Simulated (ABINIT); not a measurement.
**CsI (Pm-3m): G0W0 with ABINIT, start to end**

Aim: the G0W0 gap of CsI (Pm-3m) on PBE, step by step.

Method: PBE and many-body steps on it, plane waves, in ABINIT 10.8.3.

### Step 1. The starting structure

It takes space group Pm-3m (No. 221, cubic). Conventional cell: a = 4.567 Å, b = 4.567 Å, c = 4.567 Å, α = 90.00°, β = 90.00°, γ = 90.00°. Nearest to Cs lie 8 I at 3.95 Å. Nearest to I lie 8 Cs at 3.95 Å. Farther neighbours and most contacts between anions are not listed.

Coordinates:

```cif
data_structure
_symmetry_space_group_name_H-M 'P 1'
_symmetry_Int_Tables_number 1
_cell_length_a 4.5667
_cell_length_b 4.5667
_cell_length_c 4.5667
_cell_angle_alpha 90.000
_cell_angle_beta 90.000
_cell_angle_gamma 90.000
_cell_volume 95.24
loop_
_atom_site_label
_atom_site_type_symbol
_atom_site_fract_x
_atom_site_fract_y
_atom_site_fract_z
_atom_site_occupancy
Cs1 Cs 0.00000 0.00000 0.00000 1
I2 I 0.50000 0.50000 0.50000 1
```

The cell and positions come from the Crystallography Open Database and are kept as given unless a step says otherwise. Spin-orbit coupling is left out unless a step names it.

### Step 2. Ground state

This step: ABINIT 10.8.3; DFT, PBE, plane waves, norm-conserving pseudopotentials.

The ground-state density comes first.

File run.abi:

```
acell 3*1.0 Angstrom
rprim 
  4.566700000000 0.000000000000 0.000000000000
  0.000000000000 4.566700000000 0.000000000000
  0.000000000000 0.000000000000 4.566700000000
ntypat 2
znucl 55 53
natom 2
typat 1 2
xred 
  0.000000000000 0.000000000000 0.000000000000
  0.500000000000 0.500000000000 0.500000000000
pp_dirpath "pseudos"
pseudos "Cs.upf, I.upf"
ecut 31
ngkpt 4 4 4
nshiftk 1
shiftk 0 0 0
kptopt 1
chksymbreak 0
nband 13
occopt 1
tolvrs 1e-10
nstep 60
prtwf 0
optforces 0
optstress 0
indata_prefix "in"
outdata_prefix "out"
tmpdata_prefix "tmp"
```

On the command line:

```bash
$ OMP_NUM_THREADS=1 mpirun -n 4 abinit run.abi > log
```

Numbers of over 12 decimals in the logs are rounded to 6 here.

The program printed:

```text
.Version 10.8.3 of ABINIT. v10.8.2 released Aug 2026.

 Symmetries : space group Pm -3 m (#221); Bravais cP (primitive cubic)
================================================================================
 Values of the parameters that define the memory need of the present run
     intxc =       0    ionmov =       0      iscf =       7    lmnmax =       8
     lnmax =       8     mgfft =      45  mpssoang =       4    mqgrid =    3001
     natom =       2  nloc_mem =       1    nspden =       1   nspinor =       1
    nsppol =       1      nsym =      48    n1xccc =    2501    ntypat =       2
    occopt =       1   xclevel =       2
-    mband =          13        mffmem =           1         mkmem =           3
       mpw =        5320          nfft =       91125          nkpt =          10
================================================================================
  Rough estimation (10% accuracy) of disk space for files :
================================================================================

--------------------------------------------------------------------------------
------------- Echo of variables that govern the present computation ------------
--------------------------------------------------------------------------------
 -outvars: echo values of preprocessed input variables --------
            acell      1.8897261259E+00  1.8897261259E+00  1.8897261259E+00 Bohr

      chksymbreak           0
             ecut      3.10000000E+01 Hartree
-          fftalg         312

              ixc     -101130
              kpt      0.00000000E+00  0.00000000E+00  0.00000000E+00
                       2.50000000E-01  0.00000000E+00  0.00000000E+00
                       5.00000000E-01  0.00000000E+00  0.00000000E+00
                       2.50000000E-01  2.50000000E-01  0.00000000E+00
                       5.00000000E-01  2.50000000E-01  0.00000000E+00
                       5.00000000E-01  5.00000000E-01  0.00000000E+00
                       2.50000000E-01  2.50000000E-01  2.50000000E-01
                       5.00000000E-01  2.50000000E-01  2.50000000E-01
                       5.00000000E-01  5.00000000E-01  2.50000000E-01
                       5.00000000E-01  5.00000000E-01  5.00000000E-01
         kptrlatt        4    0    0      0    4    0      0    0    4
          kptrlen      3.45192492E+01
P           mkmem           3
            natom           2
            nband          13
            ngfft          45      45      45
             nkpt          10
            nstep          60
             nsym          48
           ntypat           2
              occ      2.000000  2.000000  2.000000  2.000000  2.000000  2.000000
                       2.000000  2.000000  0.000000  0.000000  0.000000  0.000000
                       0.000000
        optforces           0
        optstress           0
            prtwf           0
            rprim      4.5667000000E+00  0.0000000000E+00  0.0000000000E+00
                       0.0000000000E+00  4.5667000000E+00  0.0000000000E+00
[...]
spgroup         221

           tolvrs      1.00000000E-10

             xred      0.0000000000E+00  0.0000000000E+00  0.0000000000E+00
[...]
znucl       55.00000   53.00000

================================================================================

 chkinp: Checking input parameters for consistency.

================================================================================
== DATASET  1 ==================================================================
-   mpi_nproc: 4, omp_nthreads: 1 (-1 if OMP is not activated)

--- !DatasetInfo
iteration_state: {dtset: 1, }
dimensions: {natom: 2, nkpt: 10, mband: 13, nsppol: 1, nspinor: 1, nspden: 1, mpw: 5320, }
cutoff_energies: {ecut:  31.0, pawecutdg:  -1.0, }
electrons: {nelect:   1.60000000E+01, charge:   0.00000000E+00, occopt:   1.00000000E+00, tsmear:   1.00000000E-02, }

 Real(R)+Recip(G) space primitive vectors, cartesian coordinates (Bohr,Bohr^-1):
 R(1)=  8.6298123  0.0000000  0.0000000  G(1)=  0.1158774  0.0000000  0.0000000
 R(2)=  0.0000000  8.6298123  0.0000000  G(2)=  0.0000000  0.1158774  0.0000000
 R(3)=  0.0000000  0.0000000  8.6298123  G(3)=  0.0000000  0.0000000  0.1158774
 Unit cell volume ucvol=  6.4269371E+02 bohr^3
 Angles (23,13,12)=  9.00000000E+01  9.00000000E+01  9.00000000E+01 degrees

 getcut: wavevector=  0.0000  0.0000  0.0000  ngfft=  45  45  45
         ecut(hartree)=     31.000   => boxcut(ratio)=   2.03425

--- Pseudopotential description ------------------------------------------------
- Cs Generated using ONCVPSP code by D. R. Hamann
- 55.00000   9.00000  171031                  znucl, zion, pspdat
12 -101130 3 -1 2414                          pspcod,pspxc,lmax,lloc,mmax
     nproj     2     2     2     2
  pspatm : epsatm=   22.81663564
         --- l  ekb(1:nproj) -->
[...]
pspatm: atomic psp has been read  and splines computed

- I Generated using ONCVPSP code by D. R. Hamann
- 53.00000   7.00000  171031                  znucl, zion, pspdat
12 -101130 2 -1 1196                          pspcod,pspxc,lmax,lloc,mmax
     nproj     2     2     2     0
  pspatm : epsatm=   19.17056757
         --- l  ekb(1:nproj) -->
[...]
2    4.134838    0.711910
 pspatm: atomic psp has been read  and splines computed

   6.71795251E+02                                ecore*ucvol(ha*bohr**3)
--------------------------------------------------------------------------------

_setup2: Arith. and geom. avg. npw (full set) are    5296.047    5296.008

================================================================================

--- !BeginCycle
iteration_state: {dtset: 1, }
solver: {iscf: 7, nstep: 60, nline: 4, wfoptalg: 0, }
tolerances: {tolvrs: 1.00E-10, }

     iter   Etot(hartree)      deltaE(h)  residm     vres2
 ETOT  1  -36.409372414613    -3.641E+01 1.603E-02 7.945E+01
 ETOT  2  -36.426373695827    -1.700E-02 7.998E-04 2.697E+00
 ETOT  3  -36.426507158467    -1.335E-04 7.483E-04 2.923E-01
 ETOT  4  -36.426522400633    -1.524E-05 2.651E-04 9.044E-03
 ETOT  5  -36.426523025049    -6.244E-07 1.443E-04 1.939E-04
 ETOT  6  -36.426523056510    -3.146E-08 5.349E-05 7.819E-06
 ETOT  7  -36.426523059484    -2.973E-09 2.756E-05 1.104E-07
 ETOT  8  -36.426523059787    -3.034E-10 1.861E-05 4.914E-09
 ETOT  9  -36.426523059821    -3.380E-11 1.194E-05 2.615E-09
 ETOT 10  -36.426523059825    -4.633E-12 2.165E-05 1.860E-10
 ETOT 11  -36.426523059826    -9.877E-13 1.420E-05 8.099E-11

 At SCF step   11       vres2   =  8.10E-11 < tolvrs=  1.00E-10 =>converged.

--- !ResultsGS
iteration_state: {dtset: 1, }
comment   : Summary of ground state results
lattice_vectors:
- [  8.6298123,   0.0000000,   0.0000000, ]
- [  0.0000000,   8.6298123,   0.0000000, ]
- [  0.0000000,   0.0000000,   8.6298123, ]
lattice_lengths: [   8.62981,    8.62981,    8.62981, ]
lattice_angles: [ 90.000,  90.000,  90.000, ] # degrees, (23, 13, 12)
lattice_volume:   6.4269371E+02
convergence: {deltae: -9.877E-13, res2:  8.099E-11, residm:  1.420E-05, diffor:  0.000E+00, }
etotal    :  -3.64265231E+01
entropy   :   0.00000000E+00
fermie    :   5.05862538E-02
cartesian_stress_tensor: null
pressure_GPa: null
xred      :
- [  0.0000E+00,   0.0000E+00,   0.0000E+00, Cs]
- [  5.0000E-01,   5.0000E-01,   5.0000E-01,  I]
cartesian_forces: null
force_length_stats: {min: null, max: null, mean: null, }

 Integrated electronic density in atomic spheres:
 ------------------------------------------------
 Atom  Sphere_radius  Integrated_density
    1        2.00000          4.46203383
    2        2.00000          2.89347394
================================================================================

 ----iterations are completed or convergence reached----

 Mean square residual over all n,k,spin=   13.438E-08; max=  14.201E-06
 reduced coordinates (array xred) for    2 atoms
       0.000000000000      0.000000000000      0.000000000000
       0.500000000000      0.500000000000      0.500000000000
 rms dE/dt=  0.0000E+00; max dE/dt=  0.0000E+00; dE/dt below (all hartree)
    1       0.000000000000      0.000000000000      0.000000000000
    2       0.000000000000      0.000000000000      0.000000000000

 cartesian coordinates (angstrom) at end:
    1      0.000000     0.000000     0.000000
    2      2.283350     2.283350     2.283350
 length scales=  1.889726125908  1.889726125908  1.889726125908 bohr
              =  1.000000000000  1.000000000000  1.000000000000 angstroms
 prteigrs : about to open file out_EIG
 Fermi (or HOMO) energy (hartree) =   0.05059   Average Vxc (hartree)=  -0.28714
 Eigenvalues (hartree) for nkpt=  10  k points:
 kpt#   1, nband= 13, wtk=  0.01563, kpt=  0.0000  0.0000  0.0000 (reduced coord)
  -0.69853   -0.34094   -0.20967   -0.20967   -0.20967    0.04743    0.04743    0.04743
   0.19327    0.20470    0.20470    0.33663    0.33663
 prteigrs : prtvol=0 or 1, do not print more k-points.

--- !EnergyTerms
iteration_state     : {dtset: 1, }
comment             : Components of total free energy in Hartree
kinetic             :  8.35023050457755E+00
hartree             :  4.04658032339106E+00
xc                  : -1.09038197485022E+01
Ewald energy        : -2.72249608835930E+01
psp_core            :  1.04528057630012E+00
local_psp           : -1.69333589350846E+01
non_local_psp       :  5.19352510308476E+00
total_energy        : -3.64265230598264E+01
total_energy_eV     : -9.91216188579069E+02
band_energy         : -3.19734720522996E+00

== END DATASET(S) ==============================================================
================================================================================

 -outvars: echo values of variables after computation  --------
           etotal     -3.6426523060E+01
            nband          13
             nkpt          10
          spgroup         221
 [... the other variables as echoed above ...]

 Calculation completed.
```

Elapsed: 11 s, on 4 MPI ranks of Arm Neoverse V1, shared host; peak memory 0.32 GiB; 44 s of CPU time.

This step gave:

- total energy: -991.2162 eV
- gap: 3.883 eV
- k of the valence top: 0.5, 0.5, 0
- k of the conduction bottom: 0, 0, 0
- least direct gap: 3.969 eV

The gap is indirect, with the least direct gap 0.09 eV higher.

### Step 3. Empty states on the mesh, 4×4×4 mesh, 281 bands

The sums over transitions need many empty states on a uniform mesh; this step solves for them.

Changes to run.abi since step 2:

```diff
@@ -20,9 +20,10 @@
 chksymbreak 0
-nband 13
-occopt 1
-tolvrs 1e-10
+iscf -2
+irdden 1
+istwfk *1
+nband 281
+nbdbuf 24
+tolwfr 1e-09
 nstep 60
-prtwf 0
-optforces 0
-optstress 0
+prtvol 0
 indata_prefix "in"
```

The program printed:

```text
.Version 10.8.3 of ABINIT. v10.8.2 released Aug 2026.

 Symmetries : space group Pm -3 m (#221); Bravais cP (primitive cubic)
[... echo of the input left out ...]
== DATASET  1 ==================================================================
-   mpi_nproc: 4, omp_nthreads: 1 (-1 if OMP is not activated)

--- !DatasetInfo
iteration_state: {dtset: 1, }
dimensions: {natom: 2, nkpt: 10, mband: 281, nsppol: 1, nspinor: 1, nspden: 1, mpw: 5400, }
cutoff_energies: {ecut:  31.0, pawecutdg:  -1.0, }
electrons: {nelect:   1.60000000E+01, charge:   0.00000000E+00, occopt:   1.00000000E+00, tsmear:   1.00000000E-02, }

 Real(R)+Recip(G) space primitive vectors, cartesian coordinates (Bohr,Bohr^-1):
 R(1)=  8.6298123  0.0000000  0.0000000  G(1)=  0.1158774  0.0000000  0.0000000
 R(2)=  0.0000000  8.6298123  0.0000000  G(2)=  0.0000000  0.1158774  0.0000000
 R(3)=  0.0000000  0.0000000  8.6298123  G(3)=  0.0000000  0.0000000  0.1158774
 Unit cell volume ucvol=  6.4269371E+02 bohr^3
 Angles (23,13,12)=  9.00000000E+01  9.00000000E+01  9.00000000E+01 degrees

 getcut: wavevector=  0.0000  0.0000  0.0000  ngfft=  45  45  45
         ecut(hartree)=     31.000   => boxcut(ratio)=   2.03425

--- Pseudopotential description ------------------------------------------------
- Cs Generated using ONCVPSP code by D. R. Hamann
- 55.00000   9.00000  171031                  znucl, zion, pspdat
12 -101130 3 -1 2414                          pspcod,pspxc,lmax,lloc,mmax
     nproj     2     2     2     2
  pspatm : epsatm=   22.81663564
         --- l  ekb(1:nproj) -->
             0    6.176104    0.756334
             1    6.263084    0.786397
             2    3.737592    0.906929
[...]
pspatm: atomic psp has been read  and splines computed

- I Generated using ONCVPSP code by D. R. Hamann
- 53.00000   7.00000  171031                  znucl, zion, pspdat
12 -101130 2 -1 1196                          pspcod,pspxc,lmax,lloc,mmax
     nproj     2     2     2     0
  pspatm : epsatm=   19.17056757
         --- l  ekb(1:nproj) -->
[...]
pspatm: atomic psp has been read  and splines computed

--------------------------------------------------------------------------------

================================================================================
 prteigrs : about to open file out_EIG
 Non-SCF case, kpt    1 (  0.00000  0.00000  0.00000), residuals and eigenvalues=
  4.85E-10  3.02E-10  2.76E-11  6.02E-10  9.75E-10  2.48E-10  4.04E-10  6.13E-10
  3.50E-10  2.31E-10  4.12E-10  3.44E-10  5.69E-10  9.26E-11  2.05E-10  4.19E-10
  3.87E-11  4.65E-10  6.08E-10  2.61E-10  3.49E-10  4.99E-10  2.22E-10  4.60E-10
[...]
4.55E-03
 -6.9853E-01 -3.4094E-01 -2.0967E-01 -2.0967E-01 -2.0967E-01  4.7430E-02
  4.7430E-02  4.7430E-02  1.9327E-01  2.0470E-01  2.0470E-01  3.3663E-01
  3.3663E-01  3.3663E-01  4.2726E-01  4.2726E-01  4.7388E-01  4.7388E-01
[...]
3.9841E+00  3.9861E+00  4.0339E+00  4.0339E+00  4.0339E+00  4.0863E+00
  4.0863E+00  4.0863E+00  4.1588E+00  4.1590E+00  4.1893E+00  4.1895E+00
  4.1912E+00  4.2311E+00  4.2542E+00  4.2575E+00  4.2734E+00
 prteigrs : prtvol=0 or 1, do not print more k-points.

--- !ResultsGS
iteration_state: {dtset: 1, }
comment   : Summary of ground state results
lattice_vectors:
- [  8.6298123,   0.0000000,   0.0000000, ]
- [  0.0000000,   8.6298123,   0.0000000, ]
- [  0.0000000,   0.0000000,   8.6298123, ]
lattice_lengths: [   8.62981,    8.62981,    8.62981, ]
lattice_angles: [ 90.000,  90.000,  90.000, ] # degrees, (23, 13, 12)
lattice_volume:   6.4269371E+02
convergence: {deltae:  0.000E+00, res2:  0.000E+00, residm:  9.943E-10, diffor:  0.000E+00, }
etotal    :  -3.64265231E+01
entropy   :   0.00000000E+00
fermie    :   5.05862538E-02
cartesian_stress_tensor: null
pressure_GPa: null
xred      :
- [  0.0000E+00,   0.0000E+00,   0.0000E+00, Cs]
- [  5.0000E-01,   5.0000E-01,   5.0000E-01,  I]
cartesian_forces: null
force_length_stats: {min: null, max: null, mean: null, }

 Integrated electronic density in atomic spheres:
 ------------------------------------------------
 Atom  Sphere_radius  Integrated_density
[...]
================================================================================

 ----iterations are completed or convergence reached----

 Mean square residual over all n,k,spin=   45.638E-11; max=  99.434E-11
 reduced coordinates (array xred) for    2 atoms
       0.000000000000      0.000000000000      0.000000000000
       0.500000000000      0.500000000000      0.500000000000

 cartesian coordinates (angstrom) at end:
    1      0.000000     0.000000     0.000000
    2      2.283350     2.283350     2.283350
 length scales=  1.889726125908  1.889726125908  1.889726125908 bohr
              =  1.000000000000  1.000000000000  1.000000000000 angstroms
 prteigrs : about to open file out_EIG
 Eigenvalues (hartree) for nkpt=  10  k points:
 kpt#   1, nband=281, wtk=  0.01563, kpt=  0.0000  0.0000  0.0000 (reduced coord)
[...]
3.98407    3.98612    4.03390    4.03390    4.03390    4.08631    4.08631    4.08632
   4.15876    4.15904    4.18930    4.18955    4.19115    4.23111    4.25422    4.25746
   4.27335
 prteigrs : prtvol=0 or 1, do not print more k-points.

== END DATASET(S) ==============================================================
================================================================================

 -outvars: echo values of variables after computation  --------
            nband         281
             nkpt          10
          spgroup         221
 [... the other variables as echoed above ...]

 Calculation completed.
```

It took 4 min on 4 MPI ranks; peak memory 0.57 GiB; 16 min of CPU time.

Numbers from this step:

```yaml
gap: 3.883 eV
k_of_the_valence_top: 0.5, 0.5, 0
k_of_the_conduction_bottom: 0, 0, 0
least_direct_gap: 3.969 eV
k_points_computed: 10
lowest_point_of_the_top_converged_band_above_the_valence_top: 99.6895 eV
```

On this mesh the gap is 3.883 eV.

[end of part 1 of 2]

[Paths, hosts, dates, memory and timing lines, banners, echoed tables and standing remarks are left out of the program output.]

[Logs are printed without paths, hosts, clocks, repeated set-up lines and the standing remarks that a program may print on its own settings, such as how far it seeks lower states.]

[Runs of the session that timed out or met a known fault of the program may be left out.]

[Hosts, paths, dates, database ids (printed as entryN), source tags and the programs' standing remarks are cut or masked in the printed files.]

[G0W0 gaps are taken among the corrected bands and points alone; a level outside them can change the order at an edge.]

[Where the unnamed code stands beside ABINIT at settings called matched, ABINIT's density can come from a denser mesh and the files from another edition; pairs whose starting gaps differed by over 0.03 eV were left out, so agreement reads better than it is.]
